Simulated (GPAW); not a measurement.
## KCl (Sylvite): one start, several treatments of the self-energy

Wanted: the gap of KCl (Sylvite) under several approximations, with cost.

Program: GPAW 26.7.0. Level of theory: PBE and many-body steps on it, plane waves. Results are calculated unless marked as measured.

## 1. The structure

Symmetry: Fm-3m, No. 225, cubic system. Conventional cell: a = 6.293 Å, b = 6.293 Å, c = 6.293 Å, α = 90.00°, β = 90.00°, γ = 90.00°. Nearest to K lie 6 Cl at 3.15 Å. Nearest to Cl lie 6 K at 3.15 Å. Farther neighbours and most contacts between anions are not listed.

Coordinates:

```
K Cl
1.0
     0.00000    3.14647    3.14647
     3.14647    0.00000    3.14647
     3.14647    3.14647    0.00000
K Cl
1 1
Direct
  0.00000 0.00000 0.00000
  0.50000 0.50000 0.50000
```

The cell and positions come from the Crystallography Open Database and are kept as given unless a step says otherwise.

## 2. Empty states on the mesh, 4×4×4 mesh, 269 bands

This step: GPAW 26.7.0; DFT, PBE, plane waves, PAW.

The sums over transitions need many empty states on a uniform mesh; this step solves for them.

File run.py:

```python
import json
import numpy as np
from gpaw.mpi import world
from gpaw import GPAW

calc = GPAW('gs.gpw').fixed_density(kpts={'size': (4, 4, 4), 'gamma': True},
    parallel={'domain': 1, 'band': 1},
    txt='nscf.txt')
calc.diagonalize_full_hamiltonian(nbands=269)
calc.write('full.gpw', mode='all')
res = {}
kpts = calc.get_ibz_k_points()
res['kpts'] = kpts
res['eigenvalues'] = [calc.get_eigenvalues(kpt=k) for k in range(len(kpts))]
res['n_electrons'] = calc.get_number_of_electrons()

if world.rank == 0:
    with open('result.json', 'w') as f:
        json.dump(res, f, default=lambda x: x.tolist())
```

Started as:

```console
$ mpirun -n 4 gpaw python run.py
```

Numbers of over 12 decimals in the logs are rounded to 6 here.

Log:

```text
Diagonalizing LCAO Hamiltonian
Converting LCAO to pw mode
convergence criteria:
- Maximum integral of absolute [eigenst]ate change: 4e-08 eV^2 / valence electron
maximum number of iterations: 100

SCF iterations
|iter     |     time |      energy | eigst |  dens |
|iter:   1|  |             | +1.70 |       |
|iter:   2|  |             | +0.77 |       |
|iter:   3|  |             | -0.09 |       |
[...]
|iter:  28|  |             | -7.15 |       |
|iter:  29|  |             | -7.31 |       |
|iter:  30|  |             | -7.48c|       |
SCF steps: 30
  __  _  _
 | _ |_)|_||  |
 |__||  | ||/\| - 26.7.0

Input parameters:
  mode=PW(ecut=450.000000),
  convergence={'density': 1e-06, 'bands': -3},
  gpts=array([24, 24, 24]),
  kpts=MonkhorstPack(size=(4, 4, 4), gamma=True),
  maxiter=100,
  nbands=15,
  occupations=Occupations(name='fermi-dirac', width=0.001, fixmagmom=False),
  parallel={'domain': 1, 'band': 1},
  xc=XC(name='PBE')
Matrix size: 1363x1363
# Writing to full.gpw (mode='all')
  [... matrices ...]

timing:  # [seconds]
  Total: 6.638  # ━━━━━━━━━━━━━━━━━━━━━━━━━━━━━━━━━━━━━━━━━━━━━━━━━━━━━━━━━━━
```

The job ended after 12 s (4 MPI ranks of Arm Neoverse V1, shared host; peak memory 1.2 GiB).

This step gave:

| Item | Value |
| --- | --- |
| gap | 5.194 eV |
| k of the valence top | 0, 0, 0 |
| k of the conduction bottom | 0, 0, 0 |
| least direct gap | 5.194 eV |
| k points computed | 8 |
| lowest point of the top converged band, above the valence top | 144.1487 eV |

On this mesh the gap is 5.194 eV.

## 3. G0W0, Godby-Needs plasmon pole

G0W0 replaces the xc potential by the self-energy, built once from these orbitals. Only a window of levels is corrected, while the sums run over the empty bands that the input names.

This step: G0W0 with a vertex from the rALDA kernel on PBE, plane waves, PAW.

File run.py:

```python
import json
import numpy as np
from gpaw.mpi import world
from gpaw.response.g0w0 import G0W0

gw = G0W0('full.gpw',
    filename='gw',
    kpts=[0],
    bands=(6, 10),
    ecut=150,
    nbands=259,
    integrate_gamma='WS',
    ppa=True,
    xc='rALDA',
    fxc_mode=None,
    fxc_modes=['GWP', 'GWS', 'GWG'],
    do_GW_too=True)
gw.calculate()
res = {mode: {k: v for k, v in r.items() if k != 'sigma_eskwn'}
       for mode, r in gw.all_results.items()}

if world.rank == 0:
    with open('result.json', 'w') as f:
        json.dump(res, f, default=lambda x: x.tolist())
```

Started as:

```console
$ mpirun -n 4 gpaw python run.py
```

Log:

```text
Using integrator: PointIntegrator
FrequencyGridDescriptor(from 0.000+0.000j to 0.000+27.211j eV, 2 points)
Nonperiodic BCs:  [False False False]
Using integrator: PointIntegrator
FrequencyGridDescriptor(from 0.000+0.000j to 0.000+27.211j eV, 2 points)
Nonperiodic BCs:  [False False False]
  ___  _ _ _
 |   || | | |
 | | || | | |
 |__ ||_____|
 |___|

BZ k-points: Symmetries present (total): 48

  [... matrices ...]
64 k-points: 4 x 4 x 4 Monkhorst-Pack grid + [1/8,1/8,1/8]
8 k-points in the irreducible part of the Brillouin zone
       k-points in crystal coordinates                weights
   0:     0.00000000    0.00000000    0.00000000          1/64
   1:     0.25000000    0.25000000    0.00000000          6/64
   2:     0.25000000    0.25000000    0.25000000          8/64
   3:     0.50000000    0.25000000   -0.25000000          6/64
   4:     0.50000000    0.25000000    0.25000000         12/64
   5:     0.50000000    0.50000000    0.00000000          3/64
   6:     0.50000000    0.50000000    0.25000000         24/64
   7:     0.50000000    0.50000000    0.50000000          4/64

Distributing spins, k-points and bands (1 x 1 x 4) over 4 processes
Number of blocks: 1

Quasi particle states:
k-points (IBZ indices): [0]
Band range: (6, 10)
  [... matrices ...]
Computational parameters:
Plane wave cut-off: 150 eV
Number of bands: 259
Coulomb cutoff: None
Broadening: 0.1 eV

fxc modes: GW, GWG, GWP, GWS
Kernel: rALDA
Using Godby-Needs plasmon-pole approximation:
  Fitting energy: i*E0, E0 = 1.000 Hartree
Summing all q:

Calculating screened Coulomb potential
No Coulomb truncation
FrequencyGridDescriptor(from 0.000+0.000j to 0.000+27.211j eV, 2 points)
Removing empty qpoint cache files...

Calculating chi0 body with:
    Ground state adapter containing:
    Number of spins: 1
    Number of kpoints: 64
    Number of irreducible kpoints: 8
    Number of completely occupied states: 8
    Number of partially occupied states: 8
    Occupied states memory: 1.6875 M / cpu

    Linear response parametrization:
    q_c: [0.0, 0.0, 0.0]
    Number of frequency points: 2
    Planewave cutoff: 150.0
    Number of bands: 259
    Number of planewaves: 259
    Broadening (eta): 1e-06
    comm.size: 4
    kncomm.size: 4
    blockcomm.size: 1

    Memory estimate of potentially large arrays:
        chi0_wGG: 2.047150 M / cpu
Integrating chi0 body.

Symmetries of q_c:
    Direct symmetries (Uq -> q): 48
    Indirect symmetries (TUq -> q): 0
In total 48 allowed symmetries.

  [... matrices ...]
8 groups of equivalent kpoints. 87.5% reduction.

Integral kind: response function
Integrating chi0 head and wings.

Symmetries of q_c:
    Direct symmetries (Uq -> q): 48
    Indirect symmetries (TUq -> q): 0
In total 48 allowed symmetries.

  [... matrices ...]
8 groups of equivalent kpoints. 87.5% reduction.

Integral kind: response function wings
Calculating rALDA kernel at 150.0 eV cutoff
q point 0 complete
q point 1 complete
q point 2 complete
q point 3 complete
q point 4 complete
q point 5 complete
q point 6 complete
q point 7 complete

Calculating chi0 body with:
    Ground state adapter containing:
    Number of spins: 1
    Number of kpoints: 64
[... the further q-points ...]

Results:
f:      Occupation numbers
eps:     KS-eigenvalues [eV]
vxc:     KS vxc [eV]
exx:     Exact exchange [eV]
sigma:   Self-energies [eV]
dsigma:  Self-energy derivatives
Z:       Renormalization factors
qp:      QP-energies [eV]

k-point 0 (0): (0.000, 0.000, 0.000)                GWP
band       f     eps     vxc     exx   sigma  dsigma       Z      qp
                                                                  GWP
   6   1.000  -0.329 -16.355 -20.768   1.839  -0.241   0.806  -2.402
   7   1.000  -0.329 -16.355 -20.768   1.839  -0.241   0.806  -2.402
   8   0.000   4.865  -7.907  -4.229  -3.106  -0.150   0.869   5.362
   9   0.000   8.030  -9.268  -4.312  -3.262  -0.154   0.866   9.498
                                                                  GWS
   6   1.000  -0.329 -16.355 -20.768   2.198  -0.204   0.830  -2.168
   7   1.000  -0.329 -16.355 -20.768   2.198  -0.204   0.830  -2.168
[...]
GWG
[...]
GW
[...]
7   1.000  -0.329 -16.355 -20.768   1.793  -0.225   0.817  -2.467
   8   0.000   4.865  -7.907  -4.229  -2.922  -0.138   0.879   5.529
   9   0.000   8.030  -9.268  -4.312  -3.078  -0.143   0.875   9.674
```

Run time: 6.6 min. Hardware: 4 MPI ranks; peak memory 4.6 GiB.

Numbers from this step:

```
gap with the vertex in the polarisability    : 7.764 eV
gap with the vertex in the self-energy       : 8.220 eV
gap with the vertex in both                  : 8.014 eV
G0W0 gap on the points computed              : 7.996 eV
least direct G0W0 gap on the computed points : 7.996 eV
Z at the valence top                         : 0.8166
Z at the conduction bottom                   : 0.8787
starting gap on the mesh                     : 5.194 eV
k of the valence top                         : 0, 0, 0
k of the conduction bottom                   : 0, 0, 0
```

The gap on the mesh goes from 5.19 eV to 8.00 eV, a correction of +2.80 eV.

## 4. G0W0 with rALDA vertex

Changes to run.py since step 3:

```diff
@@ -9,4 +9,4 @@
     bands=(6, 10),
-    ecut=150,
-    nbands=259,
+    ecut=90,
+    nbands=120,
     integrate_gamma='WS',
@@ -14,5 +14,3 @@
     xc='rALDA',
-    fxc_mode=None,
-    fxc_modes=['GWP', 'GWS', 'GWG'],
-    do_GW_too=True)
+    fxc_mode='GWG')
 gw.calculate()
```

Started as:

```console
$ mpirun -n 4 gpaw python run.py
```

Log:

```text
Using integrator: PointIntegrator
FrequencyGridDescriptor(from 0.000+0.000j to 0.000+27.211j eV, 2 points)
Nonperiodic BCs:  [False False False]
Using integrator: PointIntegrator
FrequencyGridDescriptor(from 0.000+0.000j to 0.000+27.211j eV, 2 points)
Nonperiodic BCs:  [False False False]
  ___  _ _ _
 |   || | | |
 | | || | | |
 |__ ||_____|
 |___|

BZ k-points: Symmetries present (total): 48

  [... matrices ...]
64 k-points: 4 x 4 x 4 Monkhorst-Pack grid + [1/8,1/8,1/8]
8 k-points in the irreducible part of the Brillouin zone
       k-points in crystal coordinates                weights
   0:     0.00000000    0.00000000    0.00000000          1/64
   1:     0.25000000    0.25000000    0.00000000          6/64
   2:     0.25000000    0.25000000    0.25000000          8/64
[...]
6:     0.50000000    0.50000000    0.25000000         24/64
   7:     0.50000000    0.50000000    0.50000000          4/64

Distributing spins, k-points and bands (1 x 1 x 4) over 4 processes
Number of blocks: 1

Quasi particle states:
k-points (IBZ indices): [0]
Band range: (6, 10)
  [... matrices ...]
Computational parameters:
Plane wave cut-off: 90 eV
Number of bands: 120
Coulomb cutoff: None
Broadening: 0.1 eV

fxc modes: GWG
Kernel: rALDA
Using Godby-Needs plasmon-pole approximation:
  Fitting energy: i*E0, E0 = 1.000 Hartree
Summing all q:

Calculating screened Coulomb potential
No Coulomb truncation
FrequencyGridDescriptor(from 0.000+0.000j to 0.000+27.211j eV, 2 points)
Removing empty qpoint cache files...

Calculating chi0 body with:
    Ground state adapter containing:
    Number of spins: 1
    Number of kpoints: 64
    Number of irreducible kpoints: 8
    Number of completely occupied states: 8
    Number of partially occupied states: 8
    Occupied states memory: 1.6875 M / cpu

    Linear response parametrization:
    q_c: [0.0, 0.0, 0.0]
    Number of frequency points: 2
    Planewave cutoff: 90.0
    Number of bands: 120
    Number of planewaves: 113
    Broadening (eta): 1e-06
    comm.size: 4
    kncomm.size: 4
    blockcomm.size: 1

    Memory estimate of potentially large arrays:
        chi0_wGG: 0.389679 M / cpu
Integrating chi0 body.

Symmetries of q_c:
    Direct symmetries (Uq -> q): 48
    Indirect symmetries (TUq -> q): 0
In total 48 allowed symmetries.

  [... matrices ...]
8 groups of equivalent kpoints. 87.5% reduction.

Integral kind: response function
Integrating chi0 head and wings.

Symmetries of q_c:
    Direct symmetries (Uq -> q): 48
    Indirect symmetries (TUq -> q): 0
In total 48 allowed symmetries.

  [... matrices ...]
8 groups of equivalent kpoints. 87.5% reduction.

Integral kind: response function wings
Calculating rALDA kernel at 90.0 eV cutoff
q point 0 complete
q point 1 complete
q point 2 complete
[...]
q point 6 complete
q point 7 complete

Calculating chi0 body with:
    Ground state adapter containing:
    Number of spins: 1
    Number of kpoints: 64
    Number of irreducible kpoints: 8
[... the further q-points ...]

Results:
f:      Occupation numbers
eps:     KS-eigenvalues [eV]
vxc:     KS vxc [eV]
exx:     Exact exchange [eV]
sigma:   Self-energies [eV]
dsigma:  Self-energy derivatives
Z:       Renormalization factors
qp:      QP-energies [eV]

k-point 0 (0): (0.000, 0.000, 0.000)                GWG
band       f     eps     vxc     exx   sigma  dsigma       Z      qp
                                                                  GWG
   6   1.000  -0.329 -16.355 -20.768   2.398  -0.215   0.823  -1.987
   7   1.000  -0.329 -16.355 -20.768   2.398  -0.215   0.823  -1.987
   8   0.000   4.865  -7.907  -4.229  -2.447  -0.122   0.891   5.962
   9   0.000   8.030  -9.268  -4.312  -2.627  -0.131   0.884  10.089
```

The job ended after 75 s (4 MPI ranks; peak memory 2.5 GiB).

Numbers from this step:

- quasiparticle gap on the points computed: 7.949 eV
- least direct quasiparticle gap on the computed points: 7.949 eV
- Z at the valence top: 0.8232
- Z at the conduction bottom: 0.8911
- starting gap on the mesh: 5.194 eV
- k of the valence top: 0, 0, 0
- k of the conduction bottom: 0, 0, 0

Against G0W0 in GPAW (4×4×4 mesh, 259 bands, screening to 150 eV, Godby-Needs plasmon pole), the gap moves by −0.047 eV.

## 5. The runs together

Times are wall times on 4 MPI ranks of Arm Neoverse V1, shared host, good to a factor of about two.

```tsv
run	mesh	bands	screening cutoff (eV)	DFT gap (eV)	gap on the mesh (eV)	direct (eV)	time
G0W0, Godby-Needs plasmon pole	4×4×4	259	150	5.194	7.996	7.996	6.6 min
G0W0 with rALDA vertex	4×4×4	120	90	5.194	7.949	7.949	75 s
```

## 6. What came out

| Quantity | Value |
| --- | --- |
| G0W0, Godby-Needs plasmon pole | 7.996 eV |
| G0W0 with rALDA vertex | 7.949 eV |
| known limits | not at the basis limit |

G0W0 with rALDA vertex: −0.047 eV against G0W0, Godby-Needs plasmon pole, at other bands or cutoff, so not like for like. With the rALDA kernel as a vertex the gap is 7.76 eV (in the polarisability), 8.22 eV (in the self-energy) and 8.01 eV (in both), against 8.00 eV without. Bands and cutoff are finite, so the gap is not at the basis limit. The miss can reach some tenths of an eV and take either sign; the mesh is an error of its own. These stock PAW sets were not made for GW. In the G0W0 runs levels were corrected at 1 k point alone, so a gap called «on the mesh» is the least over those, and an edge elsewhere would be missed.

[Paths, hosts, dates, memory and timing lines, banners, echoed tables and standing remarks are left out of the program output.]

[Logs are printed without paths, hosts, clocks, repeated set-up lines and the standing remarks that a program may print on its own settings, such as how far it seeks lower states.]

[Runs of the session that timed out or met a known fault of the program may be left out.]

[Hosts, paths, dates, database ids (printed as entryN), source tags and the programs' standing remarks are cut or masked in the printed files.]
